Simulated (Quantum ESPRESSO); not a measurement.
**BN (P6_3/mmc): modes at Γ and the response to a field**

Aim: the zone-centre modes of BN (P6_3/mmc).

Method: DFT PBEsol, scalar-relativistic, plane waves, PseudoDojo norm-conserving pseudopotentials, in Quantum ESPRESSO 7.5.

Most raw output is cut from this account.

The database entry behind the starting cell differs from later determinations by our own check (about 0.3 % short, minor phase), so it need not match the best structure at ambient conditions.

## Step 1: Starting point

Symmetry: P6_3/mmc, No. 194, hexagonal system. Conventional cell: a = 2.498 Å, b = 2.498 Å, c = 6.636 Å, α = 90.00°, β = 90.00°, γ = 120.00°. Nearest to B lie 3 N at 1.44 Å. N has 3 B at 1.44 Å nearest. Farther neighbours and most contacts between anions are not listed.

Coordinates:

```cif
data_structure
_symmetry_space_group_name_H-M 'P6_3/mmc'
_symmetry_Int_Tables_number 194
_cell_length_a 2.4982
_cell_length_b 2.4982
_cell_length_c 6.6357
_cell_angle_alpha 90.000
_cell_angle_beta 90.000
_cell_angle_gamma 120.000
_cell_volume 35.87
loop_
_atom_site_label
_atom_site_type_symbol
_atom_site_symmetry_multiplicity
_atom_site_Wyckoff_symbol
_atom_site_fract_x
_atom_site_fract_y
_atom_site_fract_z
_atom_site_occupancy
B1 B 2 c 0.33333 0.66667 0.25000 1
N1 N 2 d 0.33333 0.66667 0.75000 1
```

## Step 2: A first look

Before anything dear is run, a loose run with smearing shows whether this is a metal and how far the cell is from rest.

probe.in reads:

```
&control
   calculation = 'scf'
   prefix = 'x'
   outdir = './tmp'
   pseudo_dir = './pseudo'
   tprnfor = .true.
   tstress = .true.
   verbosity = 'high'
/
&system
   ibrav = 4
   celldm(1) = 4.72098939
   celldm(3) = 2.65614993
   nat = 4
   ntyp = 2
   ecutwfc = 92.0
   occupations = 'smearing'
   smearing = 'gaussian'
   degauss = 0.01
/
&electrons
   conv_thr = 1.0d-07
   mixing_beta = 0.7
   electron_maxstep = 100
/
ATOMIC_SPECIES
 B      10.8100  B.upf
 N      14.0070  N.upf
ATOMIC_POSITIONS crystal
 B      0.333333330   0.666666670   0.250000000
 B      0.666666670   0.333333330   0.750000000
 N      0.333333330   0.666666670   0.750000000
 N      0.666666670   0.333333330   0.250000000
K_POINTS automatic
 9 9 4 0 0 0
```

On the command line:

```console
$ OMP_NUM_THREADS=1 mpirun -n 4 pw.x -nk 4 -in probe.in > probe.out
```

Elapsed: 5.1 s, on 4 MPI ranks of AMD EPYC 7B13 (Zen 3), shared host.

This step gave:

* volume per atom: 8.967 Å³
* pressure: 2.503 GPa
* gap on the k-mesh: 4.335 eV

A gap of 4.3 eV opens on this mesh, so the crystal is taken as an insulator; the start stands at 2.5 GPa.

## Step 3: Relaxation

The relaxation runs at a cutoff a fifth above that of the response, since stress converges more slowly with the basis than frequencies do. Forces and stress are brought to rest with tight thresholds.

relax.in reads:

```
&control
   calculation = 'vc-relax'
   prefix = 'x'
   outdir = './tmp'
   pseudo_dir = './pseudo'
   tprnfor = .true.
   tstress = .true.
   forc_conv_thr = 2.0d-05
   etot_conv_thr = 1.0d-07
   nstep = 40
/
&system
   ibrav = 4
   celldm(1) = 4.72098939
   celldm(3) = 2.65614993
   nat = 4
   ntyp = 2
   ecutwfc = 110
   occupations = 'fixed'
   nbnd = 10
/
&electrons
   conv_thr = 1.0d-11
   mixing_beta = 0.7
   electron_maxstep = 100
/
&ions
/
&cell
   press_conv_thr = 0.2
/
ATOMIC_SPECIES
 B      10.8100  B.upf
 N      14.0070  N.upf
ATOMIC_POSITIONS crystal
 B      0.333333330   0.666666670   0.250000000
 B      0.666666670   0.333333330   0.750000000
 N      0.333333330   0.666666670   0.750000000
 N      0.666666670   0.333333330   0.250000000
K_POINTS automatic
 9 9 4 0 0 0
```

On the command line:

```console
$ OMP_NUM_THREADS=1 mpirun -n 4 pw.x -nk 4 -in relax.in > relax.out
```

Run time: 72 s. Hardware: 4 MPI ranks.

Relaxation path:

```csv
step,energy less that of the first step (eV),largest force (eV/Å),pressure (GPa),volume (Å³)
1,0.0000,0.0000,2.54,35.87
2,-0.0009,0.0000,-1.58,36.33
3,-0.0028,0.0000,0.18,36.18
4,-0.0031,0.0000,0.36,36.23
5,-0.0035,0.0000,0.46,36.31
6,-0.0041,0.0000,0.49,36.44
7,-0.0049,0.0000,0.47,36.65
8,-0.0058,0.0000,0.39,36.97
9,-0.0068,0.0000,0.22,37.45
10,-0.0071,0.0000,0.04,37.96
11,-0.0072,0.0000,0.00,38.09
12,-0.0072,0.0000,0.00,38.11
13,-0.0073,0.0000,0.00,38.11
```

```csv
"conventional cell, symmetrised",before,after,change
a (Å),2.498,2.506,+0.3 %
b (Å),2.498,2.506,+0.3 %
c (Å),6.636,7.008,+5.6 %
volume (Å³/atom),8.97,9.53,+6.2 %
```

The relaxed structure:

```
B N
1.0
     2.50570    0.00000    0.00000
    -1.25285    2.17000    0.00000
     0.00000    0.00000    7.00850
B N
2 2
Direct
  0.33333 0.66667 0.25000
  0.66667 0.33333 0.75000
  0.33333 0.66667 0.75000
  0.66667 0.33333 0.25000
```

The last row of the table of steps is pw.x's closing run on a basis chosen anew for the final cell, so its energy can jump.

Numbers from this step:

```yaml
volume_per_atom: 9.527 Å³
pressure: 3.33e-4 GPa
gap_on_the_k_mesh: 4.390 eV
```

The volume changes by +6.2 % from the cell with which this run began.

## Step 4: Ground state

The response is built on this ground state, so it is converged far tighter than an energy would need. With a gap, occupations are fixed, which also allows the response to an electric field.

scf.in reads:

```
&control
   calculation = 'scf'
   prefix = 'x'
   outdir = './tmp'
   pseudo_dir = './pseudo'
   tprnfor = .true.
   tstress = .true.
/
&system
   ibrav = 4
   celldm(1) = 4.73508646
   celldm(3) = 2.7970213
   nat = 4
   ntyp = 2
   ecutwfc = 92.0
   occupations = 'fixed'
   nbnd = 10
/
&electrons
   conv_thr = 1.0d-12
   mixing_beta = 0.7
   electron_maxstep = 100
/
ATOMIC_SPECIES
 B      10.8100  B.upf
 N      14.0070  N.upf
ATOMIC_POSITIONS crystal
 B      0.333333333   0.666666667   0.250000000
 B      0.666666667   0.333333333   0.750000000
 N      0.333333333   0.666666667   0.750000000
 N      0.666666667   0.333333333   0.250000000
K_POINTS automatic
 12 12 4 0 0 0
```

On the command line:

```console
$ OMP_NUM_THREADS=1 mpirun -n 4 pw.x -nk 4 -in scf.in > scf.out
```

The job ended after 14 s (4 MPI ranks; 54 s of CPU time).

This step gave:

```
pressure          : 6.67e-4 GPa
gap on the k-mesh : 4.281 eV
```

The cell stands at 6.7e-4 GPa, close enough for phonons.

## Step 5: Linear response at Γ

At q = 0 one unit cell holds all displacements; symmetry groups them into irreducible representations that are solved one by one. The response to a field gives ε∞ and the Born charges, which polar modes need.

ph.in reads:

```
phonons
&inputph
   prefix = 'x'
   outdir = './tmp'
   fildyn = 'g.dyn'
   tr2_ph = 1.0d-18
   epsil = .true.
/
0.000000000000 0.000000000000 0.000000000000
```

On the command line:

```console
$ OMP_NUM_THREADS=1 mpirun -n 4 ph.x -nk 4 -in ph.in > ph.out
```

Wall time 2.6 min (4 MPI ranks).

Read from the output:

| Property | Result |
| --- | --- |
| miss of the charge sum rule | 2.20e-4 e |
| largest acoustic frequency at the zone centre before the sum rule | -3.03 cm⁻¹ |
| highest optical zone-centre mode (no LO-TO term) | 1366 cm⁻¹ |
| lowest optical zone-centre mode | 34.17 cm⁻¹ |
| mean high-frequency dielectric constant | 3.888 |
| largest Born charge in size (third of the trace) | 2.020 e |

Born charge (rows field, columns displacement), before the sum rule (e), principal values of the symmetric part by kind of site:

```csv
atom,atoms with these values,low,middle,high,mean
B1,2,0.66,2.70,2.70,2.02
N3,2,-2.70,-2.70,-0.66,-2.02
```

In full for B1:

```
2.70 0.00 0.00
0.00 2.70 0.00
0.00 0.00 0.66
```

High-frequency dielectric tensor:

```
4.58 0.00 0.00
0.00 4.58 0.00
0.00 0.00 2.50
```

The acoustic modes at Γ come out as far as 3.0 cm⁻¹ from zero, where they should vanish, a small numerical error; the Born charges miss their sum rule by 2.2e-4 e, which is good.

## Step 6: Zone-centre analysis

A rigid shift of the crystal must cost nothing, but grids and finite bases break this; the acoustic sum rule is imposed before the matrix is diagonalised again. With Born charges the intensities follow, and the static dielectric tensor.

dynmat.in reads:

```
&input
   fildyn = 'g.dyn'
   asr = 'crystal'
   fileig = 'dynmat.eig'
   lperm = .true.
/
```

On the command line:

```console
$ dynmat.x -in dynmat.in > dynmat.out
```

Wall time 0.66 s (1 thread).

This step gave:

```yaml
mean_static_dielectric_constant: 5.098
```

Unit eigenvectors of the mass-weighted matrix after the sum rule; no LO-TO term. The modes at Γ (shares of kinetic energy by element, %):

```csv
mode,frequency (cm⁻¹),B %,N %
1,0.0,44,56
2,0.0,44,56
3,0.0,44,56
4,34.2,44,56
5,34.2,44,56
6,65.8,44,56
7,758.7,56,44
8,799.6,56,44
9,1365.7,56,44
10,1365.7,56,44
11,1365.8,56,44
12,1365.8,56,44
```

Displacements in mode 5 (34.2 cm⁻¹), the largest set to 1:
```
B1  -1.00 -0.19  0.00
B2   1.00  0.19  0.00
N3   1.00  0.19  0.00
N4  -1.00 -0.19  0.00
```

Displacements in mode 10 (1365.7 cm⁻¹), the largest set to 1:
```
B1   1.00  0.02  0.00
B2  -1.00 -0.02  0.00
N3   0.77  0.01  0.00
N4  -0.77 -0.01  0.00
```

Degenerate modes summed, no LO-TO term. Lines of the infrared spectrum (strongest = 100):

```csv
position (cm⁻¹),lines merged,"IR intensity, relative"
34,2,0.0
66,1,0.0
759,1,3.0
800,1,0.0
1366,4,100
```

Static dielectric tensor (ions relaxed, fixed cell):

```
6.24 0.00 0.00
0.00 6.24 0.00
0.00 0.00 2.82
```

The rule moves no optical mode by more than 0.1 cm⁻¹.

## Step 7: A frozen mode

The atoms are moved along one mode, by 0.015 Å at most in any Cartesian component, and the restoring forces give its frequency without the response code: a check of the response kernel of this functional.

frozen.in reads:

```
&control
   calculation = 'scf'
   prefix = 'x'
   outdir = './tmp'
   pseudo_dir = './pseudo'
   tprnfor = .true.
/
&system
   ibrav = 4
   celldm(1) = 4.73508646
   celldm(3) = 2.7970213
   nat = 4
   ntyp = 2
   ecutwfc = 92.0
   occupations = 'fixed'
   nbnd = 10
/
&electrons
   conv_thr = 1.0d-11
   mixing_beta = 0.7
   electron_maxstep = 100
/
ATOMIC_SPECIES
 B      10.8100  B.upf
 N      14.0070  N.upf
ATOMIC_POSITIONS crystal
 B      0.339386063   0.666799423   0.250000000
 B      0.672719396   0.333466090   0.750000000
 N      0.328662144   0.666564905   0.750000000
 N      0.661995478   0.333231571   0.250000000
K_POINTS automatic
 12 12 4 0 0 0
```

On the command line:

```console
$ OMP_NUM_THREADS=1 mpirun -n 4 pw.x -nk 4 -in frozen.in > frozen.out
```

It took 34 s on 4 MPI ranks.

This step gave:

```
gap on the k-mesh              : 4.265 eV
frequency from the forces      : 1366 cm⁻¹
frequency from linear response : 1366 cm⁻¹
```

The forces give 1366.2 cm⁻¹ against 1365.8 cm⁻¹ from linear response after the sum rule.

## Step 8: Check by a frozen phonon

Edit frozen.in of step 7 so:

```diff
@@ -26,6 +26,6 @@
 ATOMIC_POSITIONS crystal
- B      0.339386063   0.666799423   0.250000000
- B      0.672719396   0.333466090   0.750000000
- N      0.328662144   0.666564905   0.750000000
- N      0.661995478   0.333231571   0.250000000
+ B      0.331030242   0.659754223   0.250000000
+ B      0.668969758   0.340245777   0.750000000
+ N      0.335634580   0.673575132   0.750000000
+ N      0.664365420   0.326424868   0.250000000
 K_POINTS automatic
```

The job ended after 34 s (4 MPI ranks; 2.3 min of CPU time).

Read from the output:

* gap on the k-mesh: 4.255 eV
* frequency from the forces: 34.6 cm⁻¹
* frequency from linear response: 34.2 cm⁻¹

The forces give 34.6 cm⁻¹ against 34.2 cm⁻¹ from linear response after the sum rule.

## Step 9: The LO-TO splitting (1 0 0)

A longitudinal polar mode sets up a macroscopic field that stiffens it; the term hangs on the direction from which q goes to zero.

dynmat.in reads:

```
&input
   fildyn = 'g.dyn'
   asr = 'crystal'
   fileig = 'dynmat.eig'
   q(1) = 1.0
   q(2) = 0.0
   q(3) = 0.0
/
```

On the command line:

```console
$ dynmat.x -in dynmat.in > dynmat.out
```

Elapsed: 0.63 s, on 1 thread.

Read from the output:

| Item | Value |
| --- | --- |
| highest mode moved by the LO-TO term | 1593 cm⁻¹ |

Zone-centre frequencies as printed; negative means imaginary. Modes:

```csv
mode,frequency (cm⁻¹)
1,0
2,0
3,0
4,34.17
5,34.17
6,65.8
7,758.7
8,799.6
9,1366
10,1366
11,1366
12,1593
```

The field moves one mode, from 1366 to 1593 cm⁻¹; the others stay.

## Step 10: Modes along a direction of q (0 0 1)

dynmat.in reads:

```
&input
   fildyn = 'g.dyn'
   asr = 'crystal'
   fileig = 'dynmat.eig'
   q(1) = 0.0
   q(2) = 0.0
   q(3) = 1.0
/
```

On the command line:

```console
$ dynmat.x -in dynmat.in > dynmat.out
```

Run time: 0.63 s. Hardware: 1 thread.

This step gave:

* highest mode moved by the LO-TO term: 805.9 cm⁻¹

Zone-centre frequencies as printed; negative means imaginary. Modes:

```csv
mode,frequency (cm⁻¹)
1,0
2,0
3,0
4,34.17
5,34.17
6,65.8
7,799.6
8,805.9
9,1366
10,1366
11,1366
12,1366
```

The field moves one mode, from 759 to 806 cm⁻¹; the others stay.

## Step 11: The LO-TO splitting (1 1 1)

dynmat.in reads:

```
&input
   fildyn = 'g.dyn'
   asr = 'crystal'
   fileig = 'dynmat.eig'
   q(1) = 1.0
   q(2) = 1.0
   q(3) = 1.0
/
```

On the command line:

```console
$ dynmat.x -in dynmat.in > dynmat.out
```

Wall time 0.62 s (1 thread).

Numbers from this step:

| Property | Result |
| --- | --- |
| highest mode moved by the LO-TO term | 1549 cm⁻¹ |

Zone-centre frequencies as printed; negative means imaginary. Modes:

```csv
mode,frequency (cm⁻¹)
1,0
2,0
3,0
4,34.17
5,34.17
6,65.8
7,766
8,799.6
9,1366
10,1366
11,1366
12,1549
```

The field moves 2 modes; the highest of them now lies at 1549 cm⁻¹, where the highest that moved away lay at 1366.

## Step 12: What came out

```json
{"space group after relaxation": "P6_3/mmc", "volume per atom": "9.53 Å³", "gap on the k-mesh": "4.28 eV", "highest optical zone-centre mode (no LO-TO term)": "1366 cm⁻¹", "lowest optical zone-centre mode": "34.2 cm⁻¹", "highest mode moved by the LO-TO term": "1593 cm⁻¹", "mean high-frequency dielectric constant": "3.89", "largest Born charge in size (third of the trace)": "2.02 e", "mean static dielectric constant": "5.10", "imaginary optical modes at the zone centre (no q mesh in this session)": "none"}
```

What this shows: At the PBEsol level the optical modes of BN (P6_3/mmc) at the zone centre (no LO-TO term) run from 34 to 1366 cm⁻¹. Along the directions run, the highest mode that the macroscopic field moves lies at 1593 cm⁻¹. Lattice motion raises the mean dielectric constant from 3.888 to 5.098. Of the 9 optical modes, 4 are Raman active alone, 2 are silent and 3 are infrared active alone; inversion symmetry keeps the two sets apart. These are harmonic frequencies at zero temperature: anharmonic shifts and linewidths and thermal expansion are left out.

[Host names and launcher messages were left out of these logs when they were recorded.]

[Logs are printed without paths, hosts, clocks, repeated set-up lines and the standing remarks that a program may print on its own settings, such as how far it seeks lower states.]

[Hosts, paths, dates, database ids (printed as entryN), source tags and the programs' standing remarks are cut or masked in the printed files.]
